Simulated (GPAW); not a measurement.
Entries from a set of simulations; values are calculated unless marked as measured.

## How BN absorbs and reflects light

The structure is hexagonal, space group P6_3/mmc (No. 194). Conventional cell: a = 2.448 Å, b = 2.448 Å, c = 6.636 Å, α = 90.00°, β = 90.00°, γ = 120.00°. Nearest to N lie 3 B at 1.41 Å. Nearest to B lie 3 N at 1.41 Å. Farther neighbours and most contacts between anions are not listed.

```xyz
4
Lattice="2.4483 0.0000 0.0000 -1.2241 2.1203 0.0000 0.0000 0.0000 6.6357" Properties=species:S:1:pos:R:3 pbc="T T T"
N     1.2241    0.7068    1.6589
N     0.0000    1.4135    4.9768
B     1.2241    0.7068    4.9768
B     0.0000    1.4135    1.6589
```

```
method                                                                                           : DFT, PBE, plane-wave PAW (GPAW data sets), scalar-relativistic, RPA, optical limit (and 2 further levels or steps)
program                                                                                          : GPAW 26.7.0
settings of one run                                                                              : response mesh 15×15×5, line width 0.12 eV, local field cutoff 50 eV, cutoff 550 eV, RPA kernel
cost                                                                                             : 3 runs, 75 s in all on 1 thread of Arm Neoverse V2, shared host (the runs of this entry)
notes                                                                                            : The database entry behind the starting cell differs from later determinations by our own check (about 0.3 % short, minor phase). The atoms keep their fractional positions in the strained cell; they aren’t relaxed. Excitons and phonon-assisted transitions are missing; PBE gaps are as a rule too small, which pulls the onset down and ε∞ up. Distinct maxima of Im ε, read by a parabola through the highest points, lie at 5.46 eV (7.7), 6.10 eV (12), 6.82 eV (5.4) and 7.80 eV (2.8) for E ∥ x.
electronic dielectric constant ε∞, mean over x, y and z (by symmetry where fewer were run) (RPA) : 3.86
main peak of Im epsilon, first axis                                                              : 6.10 eV
centre of weight of the strongest loss peak in the window, first axis                            : 8.32 eV
```

At this level (PBE, RPA) BN has a mean ε∞ = 3.86 and n = 2.14 at 1550 nm (E ∥ x), and Im ε peaks at 6.1 eV (E ∥ x). On the mesh the gap is 4.40 eV and the least direct gap 4.83 eV, so on this mesh the band edges lie at different points.

[Machine, clock and banner lines and Python warnings are left out of the logs.]

[Logs are printed without paths, hosts, clocks, repeated set-up lines and the standing remarks that a program may print on its own settings, such as how far it seeks lower states.]

[Hosts, paths, dates, database ids (printed as entryN), source tags and the programs' standing remarks are cut or masked in the printed files.]
